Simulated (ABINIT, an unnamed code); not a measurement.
# Selenium (P3_121, 3 atoms a cell): changed settings of a GW run in ABINIT, part 2 of 2

Aim: change inputs of a GW run on Selenium (P3_121, 3 atoms a cell) and see what moves.

ABINIT 10.8.3; PBE and many-body steps on it, plane waves. Known limits of the many-body steps: not at the basis limit; no spin-orbit coupling; coarse k mesh.

So far. Step 2 (Screening, 3×3×4 mesh, 135 bands, screening to 141.5 eV): Local fields lower ε∞ by 13 %. On a Γ-centred mesh this coarse the value itself is usually too large, while a short band sum pulls it down. Step 3 (Base): The gap on the mesh goes from 1.26 eV to 1.93 eV, a correction of +0.67 eV.

## 4. No symmetry in the self-energy

Level of this step: G0W0 on PBE, plane waves, norm-conserving pseudopotentials (ABINIT).

run.abi reads:

```
acell 3*1.0 Angstrom
rprim 
  4.366199999998 0.000000000000 0.000000000000
  -2.183099999999 3.781240118002 0.000000000000
  0.000000000000 0.000000000000 4.953600000000
ntypat 1
znucl 34
natom 3
typat 1 1 1
xred 
  0.225400000000 0.000000000000 0.333333333333
  0.000000000000 0.225400000000 0.666666666667
  0.774600000000 0.774600000000 -0.000000000000
pp_dirpath "pseudos"
pseudos "Se.upf"
ecut 48
ngkpt 3 3 4
nshiftk 1
shiftk 0 0 0
kptopt 1
chksymbreak 0
istwfk *1
occopt 1
irdwfk 1
optdriver 4
nband 135
gwcalctyp 0
ecutsigx 48
symsigma 0
nkptgw 2
kptgw 
  0.3333333333 0.3333333333 0.5000000000
  0.0000000000 0.0000000000 0.0000000000
bdgw 
  35 39
  34 38
ecuteps 5.2
irdscr 1
ppmodel 1
indata_prefix "in"
outdata_prefix "out"
tmpdata_prefix "tmp"
```

On the command line:

```
$ OMP_NUM_THREADS=1 mpirun -n 8 abinit run.abi > log
```

The program printed:

```text
.Version 10.8.3 of ABINIT. v10.8.2 released Aug 2026.

 Symmetries : space group P3_1 2 1 (#152); Bravais hP (primitive hexag.)
[... echo of the input left out ...]
== DATASET  1 ==================================================================
-   mpi_nproc: 8, omp_nthreads: 1 (-1 if OMP is not activated)

--- !DatasetInfo
iteration_state: {dtset: 1, }
dimensions: {natom: 3, nkpt: 10, mband: 135, nsppol: 1, nspinor: 1, nspden: 1, mpw: 8799, }
cutoff_energies: {ecut:  48.0, pawecutdg:  -1.0, }
electrons: {nelect:   7.20000000E+01, charge:   0.00000000E+00, occopt:   1.00000000E+00, tsmear:   1.00000000E-02, }

 SIGMA: Calculation of the GW corrections

 Based on a program developped by R.W. Godby, V. Olevano, G. Onida, and L. Reining.
 Incorporated in ABINIT by V. Olevano, G.-M. Rignanese, and M. Torrent.
.Using double precision arithmetic ; gwpc =  8

[... cell and pseudopotentials left out ...]
--------------------------------------------------------------------------------

 ==== K-mesh for the wavefunctions ====
 Number of points in the irreducible wedge :    10
[... list of points left out ...]
 Together with  6 symmetry operations and time-reversal symmetry
 yields    36 points in the full Brillouin Zone.

 ==== Q-mesh for screening function ====
 Number of points in the irreducible wedge :    10
[... list of points left out ...]
 Together with  6 symmetry operations and time-reversal symmetry
 yields    36 points in the full Brillouin Zone.

 vcoul_init : cutoff-mode = AUXILIARY_FUNCTION
 q-points for optical limit:   1
     1)      0.000010    0.000020    0.000030
 setmesh: FFT mesh size selected  =    45x   45x   60
          total number of points  =       121500

 Number of electrons calculated from density =   72.0000; Expected =   72.0000
[...]
number of omega for Sigma on real axis              0
 max omega for Sigma on real axis  [eV]           0.00
 zcut for avoiding poles [eV]                     0.10

 EPSILON^-1 parameters (SCR file):
 dimension of the eps^-1 matrix on file            315
 dimension of the eps^-1 matrix used               315
 number of plane-waves for wavefunctions          8795
 number of bands                                   135
 number of q-points in IBZ                          10
 number of frequencies                               2
 number of real frequencies                          1
 number of imag frequencies                          1

 matrix elements of self-energy operator (all in [eV])

 Perturbative Calculation

--- !SelfEnergy_ee
iteration_state: {dtset: 1, }
kpoint     : [   0.333,    0.333,    0.500, ]
spin       : 1
KS_gap     :    1.261
QP_gap     :    1.930
Delta_QP_KS:    0.668
data: !SigmaeeData |
     Band     E0 <VxcDFT>   SigX SigC(E0)      Z dSigC/dE  Sig(E)    E-E0       E
       35   4.066 -14.645 -16.399   1.560   0.785  -0.274 -14.798  -0.152   3.913
       36   4.066 -14.645 -16.399   1.560   0.785  -0.274 -14.798  -0.152   3.914
       37   5.327 -14.118 -10.310  -3.156   0.791  -0.264 -13.602   0.516   5.843
[...]
--- !SelfEnergy_ee
iteration_state: {dtset: 1, }
kpoint     : [   0.000,    0.000,    0.000, ]
spin       : 1
KS_gap     :    2.305
QP_gap     :    3.145
Delta_QP_KS:    0.840
data: !SigmaeeData |
     Band     E0 <VxcDFT>   SigX SigC(E0)      Z dSigC/dE  Sig(E)    E-E0       E
[...]
37   6.177 -14.128  -9.811  -3.565   0.786  -0.272 -13.536   0.592   6.769
       38   6.177 -14.128  -9.811  -3.564   0.786  -0.272 -13.536   0.592   6.769

== END DATASET(S) ==============================================================
================================================================================

 -outvars: echo values of variables after computation  --------
           etotal      0.0000000000E+00
            nband         135
             nkpt          10
          spgroup         152
 [... the other variables as echoed above ...]

 Calculation completed.
```

Numbers from this step:

```
G0W0 gap on the points computed              : 1.929 eV
starting gap on the mesh                     : 1.261 eV
k of the valence top                         : 0.3333, 0.3333, 0.5
k of the conduction bottom                   : 0.3333, 0.3333, 0.5
Z at the valence top                         : 0.785
Z at the conduction bottom                   : 0.791
least direct G0W0 gap on the computed points : 1.929 eV
```

Against G0W0 in ABINIT (3×3×4 mesh, 135 bands, screening to 141.5 eV, Godby-Needs plasmon pole), the gap moves by +0.000 eV.

## 5. Screening cutoff above the file's

run.abi, as its differences from that of step 4:

```diff
@@ -28,3 +28,3 @@
 ecutsigx 48
-symsigma 0
+symsigma 1
 nkptgw 2
@@ -36,3 +36,3 @@
   34 38
-ecuteps 5.2
+ecuteps 20.8
 irdscr 1
```

The program printed:

```text
.Version 10.8.3 of ABINIT. v10.8.2 released Aug 2026.

 Symmetries : space group P3_1 2 1 (#152); Bravais hP (primitive hexag.)
[... echo of the input left out ...]
== DATASET  1 ==================================================================
-   mpi_nproc: 8, omp_nthreads: 1 (-1 if OMP is not activated)

--- !DatasetInfo
iteration_state: {dtset: 1, }
dimensions: {natom: 3, nkpt: 10, mband: 135, nsppol: 1, nspinor: 1, nspden: 1, mpw: 8799, }
cutoff_energies: {ecut:  48.0, pawecutdg:  -1.0, }
electrons: {nelect:   7.20000000E+01, charge:   0.00000000E+00, occopt:   1.00000000E+00, tsmear:   1.00000000E-02, }

 SIGMA: Calculation of the GW corrections

 Based on a program developped by R.W. Godby, V. Olevano, G. Onida, and L. Reining.
 Incorporated in ABINIT by V. Olevano, G.-M. Rignanese, and M. Torrent.
.Using double precision arithmetic ; gwpc =  8

[... cell and pseudopotentials left out ...]
--------------------------------------------------------------------------------

 ==== K-mesh for the wavefunctions ====
 Number of points in the irreducible wedge :    10
[... list of points left out ...]
 Together with  6 symmetry operations and time-reversal symmetry
 yields    36 points in the full Brillouin Zone.

 ==== Q-mesh for screening function ====
 Number of points in the irreducible wedge :    10
[... list of points left out ...]
 Together with  6 symmetry operations and time-reversal symmetry
 yields    36 points in the full Brillouin Zone.

 vcoul_init : cutoff-mode = AUXILIARY_FUNCTION
 q-points for optical limit:   1
     1)      0.000010    0.000020    0.000030
 setmesh: FFT mesh size selected  =    45x   45x   60
          total number of points  =       121500

 Number of electrons calculated from density =   72.0000; Expected =   72.0000
[...]
number of omega for Sigma on real axis              0
 max omega for Sigma on real axis  [eV]           0.00
 zcut for avoiding poles [eV]                     0.10

 EPSILON^-1 parameters (SCR file):
 dimension of the eps^-1 matrix on file            315
 dimension of the eps^-1 matrix used               315
 number of plane-waves for wavefunctions          8795
 number of bands                                   135
 number of q-points in IBZ                          10
 number of frequencies                               2
 number of real frequencies                          1
 number of imag frequencies                          1

 matrix elements of self-energy operator (all in [eV])

 Perturbative Calculation

--- !SelfEnergy_ee
iteration_state: {dtset: 1, }
kpoint     : [   0.333,    0.333,    0.500, ]
spin       : 1
KS_gap     :    1.261
QP_gap     :    1.930
Delta_QP_KS:    0.669
data: !SigmaeeData |
     Band     E0 <VxcDFT>   SigX SigC(E0)      Z dSigC/dE  Sig(E)    E-E0       E
       35   4.066 -14.645 -16.399   1.560   0.785  -0.274 -14.798  -0.152   3.914
       36   4.066 -14.645 -16.399   1.560   0.785  -0.274 -14.798  -0.152   3.914
       37   5.327 -14.118 -10.310  -3.156   0.791  -0.264 -13.602   0.516   5.843
[...]
--- !SelfEnergy_ee
iteration_state: {dtset: 1, }
kpoint     : [   0.000,    0.000,    0.000, ]
spin       : 1
KS_gap     :    2.305
QP_gap     :    3.145
Delta_QP_KS:    0.840
data: !SigmaeeData |
     Band     E0 <VxcDFT>   SigX SigC(E0)      Z dSigC/dE  Sig(E)    E-E0       E
[...]
37   6.177 -14.128  -9.811  -3.564   0.786  -0.272 -13.536   0.592   6.769
       38   6.177 -14.128  -9.811  -3.564   0.786  -0.272 -13.536   0.592   6.769

== END DATASET(S) ==============================================================
================================================================================

 -outvars: echo values of variables after computation  --------
           etotal      0.0000000000E+00
            nband         135
             nkpt          10
          spgroup         152
 [... the other variables as echoed above ...]

 Calculation completed.
```

The run ended normally, though the input holds a fault or crude settings.

The fault put into this input: screening cutoff above the file's. It printed a gap of 1.93 eV, the value of the sound run: the program fell back on what its files hold, so an unchanged gap is no proof of convergence.

## 6. Side by side

| run | mesh | bands | screening cutoff (eV) | DFT gap (eV) | gap on the mesh (eV) | direct (eV) | ε∞ used |
| --- | --- | --- | --- | --- | --- | --- | --- |
| base | 3×3×4 | 135 | 141.5 | 1.261 | 1.929 | 1.929 | 12.38 |
| no symmetry in the self-energy | 3×3×4 | 135 | 141.5 | 1.261 | 1.929 | 1.929 | 12.38 |

## 7. What came out

```yaml
base: 1.929 eV
no_symmetry_in_the_self_energy: 1.929 eV
known_limits: not at the basis limit; no spin-orbit coupling; coarse k mesh
```

No symmetry in the self-energy: no change against base (keys changed: symsigma). Bands and cutoff are finite, so the gap is not at the basis limit. The miss can reach some tenths of an eV and take either sign; the mesh is an error of its own. In the G0W0 runs levels were corrected at 2 k points alone, so a gap called «on the mesh» is the least over those, and an edge elsewhere would be missed. A denser mesh or path gives a starting gap of 1.03 eV: the GW mesh misses a band edge, so its gaps are not the fundamental one. The 3×3×4 mesh is coarse for this cell, which bears on the long-range parts of exchange and screening. The many-body steps are scalar-relativistic: spin-orbit coupling is not in them.

[Paths, hosts, dates, memory and timing lines, banners, echoed tables and standing remarks are left out of the program output.]

[Logs are printed without paths, hosts, clocks, repeated set-up lines and the standing remarks that a program may print on its own settings, such as how far it seeks lower states.]

[Runs of the session that timed out or met a known fault of the program may be left out.]

[Hosts, paths, dates, database ids (printed as entryN), source tags and the programs' standing remarks are cut or masked in the printed files.]

[G0W0 gaps are taken among the corrected bands and points alone; a level outside them can change the order at an edge.]

[Where the unnamed code stands beside ABINIT at settings called matched, ABINIT's density can come from a denser mesh and the files from another edition; pairs whose starting gaps differed by over 0.03 eV were left out, so agreement reads better than it is.]
